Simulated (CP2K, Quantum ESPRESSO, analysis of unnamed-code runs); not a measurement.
# CdS (F-43m):S_Cd, a ladder of methods on one cell (CP2K)

We place the charge-transition levels of S_Cd in CdS (F-43m) with atom-centred orbitals, then repeat the energies at other levels of method to see what holds. Model: a cell of 64 host atoms with 1 Cd taken out and 1 S put in.

Method: CP2K Gaussian and plane waves DFT, PBEsol, SR-DZVP basis, GTH potentials; charged supercells in a uniform background, point-charge correction with alignment at far sites; the defect is named by its starting site, which the atom put in leaves on relaxing, at some charges or all; energies and band edges count from a defect-free reference that was run again at each level, in CP2K 2026.2.

### Step 1. Set-up

The cell holds 64 atoms: 31 Cd and 33 S. Its edges and angles: a = 11.772 Å, b = 11.772 Å, c = 11.772 Å, α = 90.0°, β = 90.0°, γ = 90.0°. It derives from CdS (space group F-43m). Nearest the centre at fractional (0.500, 0.500, 0.500): S57 at 0.00 Å, S61 at 2.55 Å, S23 at 2.55 Å, S38 at 2.55 Å, S16 at 2.55 Å, Cd28 at 4.15 Å, Cd59 at 4.15 Å, Cd50 at 4.15 Å.

Known beforehand: the electronic dielectric constant, 7.56, and the static one, 11.23, from a response run on this crystal (DFPT, PBEsol, Quantum ESPRESSO) at that run's own cell.

The cell's shortest repeat is 11.8 Å.

The lattice is that of the generated start and is not relaxed at this level, so the cell is under some stress. The defect cells started from host positions that belonged to a slightly different cell and were relaxed from there (far atoms can keep part of that offset, which is not corrected); the defect-free reference was therefore run again, with its atoms relaxed in this cell from the symmetric sites after random displacements of about 0.02 Å, and all energies, band edges, site potentials and the largest displacements by state count from it. The distances above are those of the first positions.

### Step 2. Band edges

Levels are counted from the valence top, which comes from the defect-free supercell, zone centre alone; the energy of the host comes from the defect-free supercell at the defects' own k-points, so that the host's part of the sampling error cancels.

The reference run again (same program, basis, grids and k-point as the defect cells; input and log not shown here) gives a total energy of -48945.732 eV, 0.005 eV below the mismatched cell, a highest filled level at 3.016 eV and a lowest empty one at 3.898 eV on its own zero.

The gap at this level is 0.88 eV.

Test of the sampling: at the zone centre alone the host's energy lies 20 meV an atom above its value on a dense mesh of the primitive cell, both taken in plane waves, a warning that formation energies at this sampling may be off by tenths of an eV.

### Step 3. Relaxing each charge state

Each state starts from the atoms near the defect displaced at random, so that no symmetry of the ideal site is imposed. An odd electron count needs spin polarisation, and the total moment is held fixed to keep the state apart from its neighbours in spin. Charge 0 is shown in full.

The input, defect.inp:

```
&GLOBAL
  PROJECT defect
  RUN_TYPE GEO_OPT
  PRINT_LEVEL LOW
&END GLOBAL
&FORCE_EVAL
  METHOD QS
  &DFT
    BASIS_SET_FILE_NAME BASIS_MOLOPT
    POTENTIAL_FILE_NAME GTH_POTENTIALS
    &MGRID
      CUTOFF 500
      REL_CUTOFF 45
      NGRIDS 5
    &END MGRID
    &QS
      METHOD GPW
      EPS_DEFAULT 1.0E-10
      EXTRAPOLATION USE_PREV_P
    &END QS
    &SCF
      SCF_GUESS ATOMIC
      EPS_SCF 1.0E-5
      MAX_SCF 150
      ADDED_MOS 16
      CHOLESKY OFF
      EPS_EIGVAL 1.0E-7
      &DIAGONALIZATION ON
        ALGORITHM STANDARD
      &END DIAGONALIZATION
      &MIXING ON
        METHOD BROYDEN_MIXING
        ALPHA 0.4
        BETA 1.5
        NBUFFER 8
      &END MIXING
      &SMEAR ON
        METHOD FERMI_DIRAC
        ELECTRONIC_TEMPERATURE [K] 116.045
      &END SMEAR
    &END SCF
    &XC
      &XC_FUNCTIONAL
        &GGA_X_PBE_SOL
        &END GGA_X_PBE_SOL
        &GGA_C_PBE_SOL
        &END GGA_C_PBE_SOL
      &END XC_FUNCTIONAL
    &END XC
    &PRINT
      &KPOINTS ON
      &END KPOINTS
      &MULLIKEN ON
        &EACH
          QS_SCF 0
          GEO_OPT 0
          CELL_OPT 0
          MD 0
        &END EACH
        ADD_LAST NUMERIC
      &END MULLIKEN
      &MO ON
        ENERGIES T
        OCCUPATION_NUMBERS T
        &EACH
          QS_SCF 0
          GEO_OPT 0
          CELL_OPT 0
          MD 0
        &END EACH
        ADD_LAST NUMERIC
      &END MO
      &E_DENSITY_CUBE ON
        STRIDE 2 2 2
        &EACH
          QS_SCF 0
          GEO_OPT 0
          CELL_OPT 0
          MD 0
        &END EACH
        ADD_LAST NUMERIC
      &END E_DENSITY_CUBE
      &V_HARTREE_CUBE ON
        STRIDE 2 2 2
        &EACH
          QS_SCF 0
          GEO_OPT 0
          CELL_OPT 0
          MD 0
        &END EACH
        ADD_LAST NUMERIC
      &END V_HARTREE_CUBE
    &END PRINT
  &END DFT
  &SUBSYS
    &CELL
      A 11.7718140000 0.0000000000 0.0000000000
      B 0.0000000000 11.7718140000 0.0000000000
      C 0.0000000000 0.0000000000 11.7718140000
      PERIODIC XYZ
    &END CELL
    &COORD
      Cd  0.0170386094 -0.0000553594 0.0033688281
      Cd  0.0159306094 2.9418246406 2.9519888281
      Cd  2.9490576094 0.0029946406 2.9520668281
      Cd  2.9385516094 2.9428196406 -0.0002821719
      S   1.4818446094 1.4722856406 1.4780948281
      S   1.4756186094 4.4191376406 4.4227648281
      S   4.4110796094 1.4808016406 4.4206898281
      S   4.4075916094 4.4101186406 1.4733248281
      Cd  0.0034936094 -0.0016043594 5.8841288281
      Cd  -0.0009293906 2.9453896406 8.8221218281
      Cd  2.9380796094 0.0012726406 8.8156188281
      Cd  2.8968477932 2.9394622047 5.8899353657
      S   1.4703356094 1.4749216406 7.3530398281
      S   1.4741496094 4.4160136406 10.2893078281
      S   4.4056876094 1.4710756406 10.2902298281
      S   4.3738418206 4.4066709053 7.3697161974
      Cd  0.0056866094 5.8823746406 0.0027488281
      Cd  0.0036256094 8.8252956406 2.9435448281
      Cd  2.9388967733 5.8828902439 2.9912437831
      Cd  2.9513616094 8.8255696406 0.0119928281
      S   1.4726646094 7.3555346406 1.4726298281
      S   1.4763896094 10.2907326406 4.4145468281
      S   4.4127270063 7.3536947033 4.4559805174
      S   4.4174306094 10.2980686406 1.4790998281
      Cd  -0.0030573906 5.8860566406 5.8907338281
      Cd  0.0066646094 8.8198306406 8.8290878281
      Cd  2.9568687213 5.8573038770 8.7900097603
      Cd  2.9367839539 8.8662232010 5.8878193804
      S   1.4740016094 7.3538996406 7.3533198281
      S   1.4813216094 10.2899376406 10.2953098281
      S   4.4181786094 7.3560106406 10.2997988281
      S   4.4159286094 10.2949956406 7.3484558281
      Cd  5.8793426094 0.0112146406 0.0054508281
      Cd  5.8396973753 2.9215370824 2.9552715613
      Cd  8.8245796094 0.0103806406 2.9373688281
      Cd  8.8326376094 2.9472176406 0.0058268281
      S   7.3504986094 1.4840366406 1.4732228281
      S   7.3301376317 4.4560401452 4.3908088597
      S   10.2955406094 1.4740116406 4.4146628281
      S   10.3055666094 4.4092456406 1.4788958281
      Cd  5.8863186094 0.0070856406 5.8825858281
      Cd  5.8744936082 2.9868651933 8.8112084818
      Cd  8.8271686094 0.0048456406 8.8302448281
      Cd  8.8156417957 2.9907858876 5.8984608886
      S   7.3557686094 1.4721396406 7.3593408281
      S   7.3539436094 4.4134006406 10.2993518281
      S   10.3015336094 1.4719296406 10.2993488281
      S   10.2867976094 4.4158506406 7.3565538281
      Cd  5.8823486094 5.8827046406 0.0100138281
      Cd  5.9075122059 8.7931823646 2.9758482285
      Cd  8.8713639755 5.8519149377 2.9498898333
      Cd  8.8267836094 8.8258456406 0.0046088281
      S   7.3597186094 7.3520966406 1.4736658281
      S   7.3543236094 10.2987986406 4.4087948281
      S   10.2948496094 7.3556816406 4.4144598281
      S   10.2981536094 10.2972236406 1.4725718281
      S   5.8968117759 5.9261342374 5.9182308132
      Cd  5.8538276871 8.8218715896 8.7881449657
      Cd  8.8556448871 5.9110526105 8.8117750359
      Cd  8.8117418854 8.8682673618 5.8465830078
      S   7.3345383854 7.4044183958 7.3738765643
      S   7.3522316094 10.2993036406 10.3005028281
      S   10.2930226094 7.3501946406 10.2951738281
      S   10.2970596094 10.2928066406 7.3595888281
    &END COORD
    &KIND Cd
      BASIS_SET DZVP-MOLOPT-SR-GTH-q12
      POTENTIAL GTH-PBE-q12
    &END KIND
    &KIND S
      BASIS_SET DZVP-MOLOPT-SR-GTH-q6
      POTENTIAL GTH-PBE-q6
    &END KIND
    &PRINT
      &ATOMIC_COORDINATES ON
      &END ATOMIC_COORDINATES
      &CELL ON
      &END CELL
    &END PRINT
  &END SUBSYS
  &PRINT
    &FORCES ON
    &END FORCES
  &END PRINT
&END FORCE_EVAL
&MOTION
  &GEO_OPT
    OPTIMIZER BFGS
    MAX_ITER 80
    MAX_FORCE [eV*angstrom^-1] 0.04
    RMS_FORCE [eV*angstrom^-1] 0.04
    MAX_DR 5.0E-2
    RMS_DR 3.0E-2
  &END GEO_OPT
  &PRINT
    &TRAJECTORY ON
    &END TRAJECTORY
    &CELL ON
    &END CELL
    &FORCES ON
    &END FORCES
    &RESTART OFF
    &END RESTART
    &RESTART_HISTORY OFF
    &END RESTART_HISTORY
  &END PRINT
&END MOTION
```

The run is started by

```console
$ OMP_NUM_THREADS=1 cp2k.psmp -i defect.inp -o defect.out
```

Numbers of over 12 decimals in the logs are rounded to 6 here.

The log of the run:

```text
CP2K| version string:                                       CP2K version 2026.2
 CP2K| Input file name                                                defect.inp

[...]
GLOBAL| Basis set file name                                        BASIS_MOLOPT
 GLOBAL| Potential file name                                      GTH_POTENTIALS
[...]
GLOBAL| Project name                                                     defect
 GLOBAL| Run type                                                        GEO_OPT
[...]
GLOBAL| Total number of message passing processes                             1
 GLOBAL| Number of threads for this process                                    1
[...]
CELL| Volume [angstrom^3]:                                          1631.286245
 CELL| Vector a [angstrom]:      11.772     0.000     0.000   |a| =    11.771814
 CELL| Vector b [angstrom]:       0.000    11.772     0.000   |b| =    11.771814
 CELL| Vector c [angstrom]:       0.000     0.000    11.772   |c| =    11.771814
 CELL| Angle (b,c), alpha [degree]:                                    90.000000
 CELL| Angle (a,c), beta  [degree]:                                    90.000000
 CELL| Angle (a,b), gamma [degree]:                                    90.000000
 CELL| Numerically orthorhombic:                                             YES
 CELL| Periodicity                                                           XYZ

[...]
TOTAL NUMBERS AND MAXIMUM NUMBERS

  Total number of            - Atomic kinds:                                   2
                             - Atoms:                                         64
                             - Shell sets:                                    64
                             - Shells:                                       382
                             - Primitive Cartesian functions:                287
                             - Cartesian basis functions:                   1392
                             - Spherical basis functions:                   1204

  Maximum angular momentum of- Orbital basis functions:                        3
                             - Local part of the GTH pseudopotential:          0
                             - Non-local part of the GTH pseudopotential:      4

 MODULE QUICKSTEP: ATOMIC COORDINATES IN ANGSTROM

   Atom Kind Element         X             Y             Z       Z(eff)     Mass
[... as in the input ...]

 SCF PARAMETERS         Density guess:                                    ATOMIC
                        --------------------------------------------------------
                        max_scf:                                             150
                        max_scf_history:                                       0
                        max_diis:                                              4
                        --------------------------------------------------------
                        eps_scf:                                        1.00E-05
                        eps_scf_history:                                0.00E+00
                        eps_diis:                                       1.00E-01
                        eps_eigval:                                     1.00E-07
                        --------------------------------------------------------
                        level_shift [a.u.]:                             0.000000
                        added MOs                                        16    0
                        --------------------------------------------------------
                        Mixing method:                            BROYDEN_MIXING
                                                charge density mixing in g-space
                        --------------------------------------------------------
                        Smear method:                                FERMI_DIRAC
                        Electronic temperature [K]:                        116.0
                        Electronic temperature [a.u.]:                  3.67E-04
                        Accuracy threshold:                             1.00E-10
                        --------------------------------------------------------
                        No outer SCF

 BFGS| Use rational function optimization for step estimation:                NO
 BFGS| Use model Hessian for initial guess:                                  YES
 BFGS| Restart Hessian:                                                       NO
 BFGS| Trust radius:                                                       0.472

[...]
***                     STARTING GEOMETRY OPTIMIZATION                      ***
 ***                                   BFGS                                  ***
[...]
Extrapolation method: initial_guess

 Number of electrons:                                                        570
 Number of occupied orbitals:                                                285
 Number of molecular orbitals:                                               301

 Number of orbital functions:                                               1204
 Number of independent orbital functions:                                   1204

 SCF WAVEFUNCTION OPTIMIZATION

  Step     Update method    Convergence         Total energy    Change
[...]
OPT| Convergence limit for RMS step size                           0.0300000000
 OPT| RMS step size is converged                                             YES
 OPT|
 OPT| Maximum gradient                                              0.0005515997
 OPT| Convergence limit for maximum gradient                        0.0007778762
 OPT| Maximum gradient is converged                                          YES
 OPT|
 OPT| RMS gradient                                                  0.0001334716
 OPT| Convergence limit for RMS gradient                            0.0007778762
 OPT| RMS gradient is converged                                              YES
 OPT| **************************************************************************

[...]
***                    GEOMETRY OPTIMIZATION COMPLETED                      ***
[...]
write_final_structure: Optimization converged, writing XYZ file gladly:
  defect-FINAL-1_12.xyz

 write_final_structure: Optimization converged, writing CIF file gladly:
  defect-FINAL-1_12.cif

 write_final_structure: Done!

                    Reevaluating energy at the minimum

 Extrapolation method: previous_p

 Number of electrons:                                                        570
 Number of occupied orbitals:                                                285
 Number of molecular orbitals:                                               301

 Number of orbital functions:                                               1204
 Number of independent orbital functions:                                   1204

 SCF WAVEFUNCTION OPTIMIZATION

  Step     Update method    Convergence         Total energy    Change
  ------------------------------------------------------------------------------
     1 Broy./Diag. 0.40E+00     0.00005182     -1762.8105032708 -1.76E+03
     2 Broy./Diag. 0.40E+00     0.00001280     -1762.8104675717  3.57E-05
     3 Broy./Diag. 0.40E+00     0.00002671     -1762.8104884451 -2.09E-05
     4 Broy./Diag. 0.40E+00     0.00000809     -1762.8105039749 -1.55E-05

  *** SCF run converged in     4 steps ***

  Electronic density on regular grids:       -569.9999999966        0.0000000034
  Core density on regular grids:              569.9999999340       -0.0000000660
  Total charge density on r-space grids:       -0.0000000626
  Total charge density g-space grids:          -0.0000000626

  Overlap energy of the core charge distribution:               6.52993e-09
  Self energy of the core charge distribution:              -3087.509178
  Core Hamiltonian energy:                                    923.523707
  Hartree energy:                                             677.306302
  Exchange-correlation energy:                               -276.131335
  Electronic entropic energy:                                  -0.000000
  Fermi energy:                                                 0.136878

  Total energy:                                             -1762.810504
  Total energy (extrapolated to T->0):                      -1762.810504

 MO| EIGENVALUES AND OCCUPATION NUMBERS
 MO|
 MO|  Index      Eigenvalue [a.u.]        Eigenvalue [eV]             Occupation
 [... lower levels ...]
 MO|    276               0.082339               2.240560               2.000000
 MO|    277               0.082489               2.244651               2.000000
 MO|    278               0.085000               2.312964               2.000000
 MO|    279               0.085943               2.338638               2.000000
 MO|    280               0.086082               2.342412               2.000000
 MO|    281               0.094683               2.576446               2.000000
 MO|    282               0.108259               2.945876               2.000000
 MO|    283               0.108273               2.946254               2.000000
 MO|    284               0.109926               2.991229               2.000000
 MO|    285               0.118326               3.219805               2.000000
[...]
MO|    297               0.234344               6.376817               0.000000
 MO|    298               0.239560               6.518748               0.000000
 MO|    299               0.239641               6.520969               0.000000
 MO|    300               0.239880               6.527466               0.000000
 MO|    301               0.245146               6.670763               0.000000
 MO| Sum:                                                             570.000000
 MO| E(Fermi):            0.136878 a.u.          3.724649 eV
 MO| Band gap:            0.030015 a.u.          0.816760 eV

 The electron density is written in Cube    file format to the file:

 defect-ELECTRON_DENSITY-1_12.cube

 !-----------------------------------------------------------------------------!
                     Mulliken Population Analysis

 #  Atom  Element  Kind  Atomic population                           Net charge
       1     Cd       1         11.651557                              0.348443
       2     Cd       1         11.650759                              0.349241
       3     Cd       1         11.650380                              0.349620
       4     Cd       1         11.655016                              0.344984
       5     S        2          6.347548                             -0.347548
       6     S        2          6.351213                             -0.351213
       7     S        2          6.351433                             -0.351433
       8     S        2          6.350993                             -0.350993
       9     Cd       1         11.658784                              0.341216
      10     Cd       1         11.654384                              0.345616
[...]
60     Cd       1         11.698763                              0.301237
      61     S        2          6.224973                             -0.224973
      62     S        2          6.341902                             -0.341902
      63     S        2          6.341917                             -0.341917
      64     S        2          6.345141                             -0.345141
 # Total charge                            570.000000                 -0.000000

 !-----------------------------------------------------------------------------!

 ENERGY| Total FORCE_EVAL ( QS ) energy [hartree]          -1762.810504
```

The job ended after 40 min (1 thread of Arm Neoverse V1, shared host; peak memory 3 GiB).

The trajectory file begins after the first move, so step 0 below is not the start; the moves count from the displaced start. The last entry is the final structure solved once more.

(Continued in part 2 of 2.)

[Logs are printed without paths, hosts, clocks, repeated set-up lines and the standing remarks that a program may print on its own settings, such as how far it seeks lower states.]

[Hosts, paths, dates, database ids (printed as entryN), source tags and the programs' standing remarks are cut or masked in the printed files.]

[For some hosts the program warned that the k-mesh of the response run may be too coarse for force constants and the static dielectric constant; such warnings are not shown here.]

[Charge tables in the logs are Mulliken or Hirshfeld populations, whose sizes and signs can differ; where basis functions stand at a vacancy, SIESTA counts their charge against the missing atom's valence.]

[In relaxation paths of CP2K, step 0 can be the structure after the first move, since the trajectory file begins there, and the last row can be the final structure solved once more.]

[This study's Quantum ESPRESSO runs used version 7.5.]
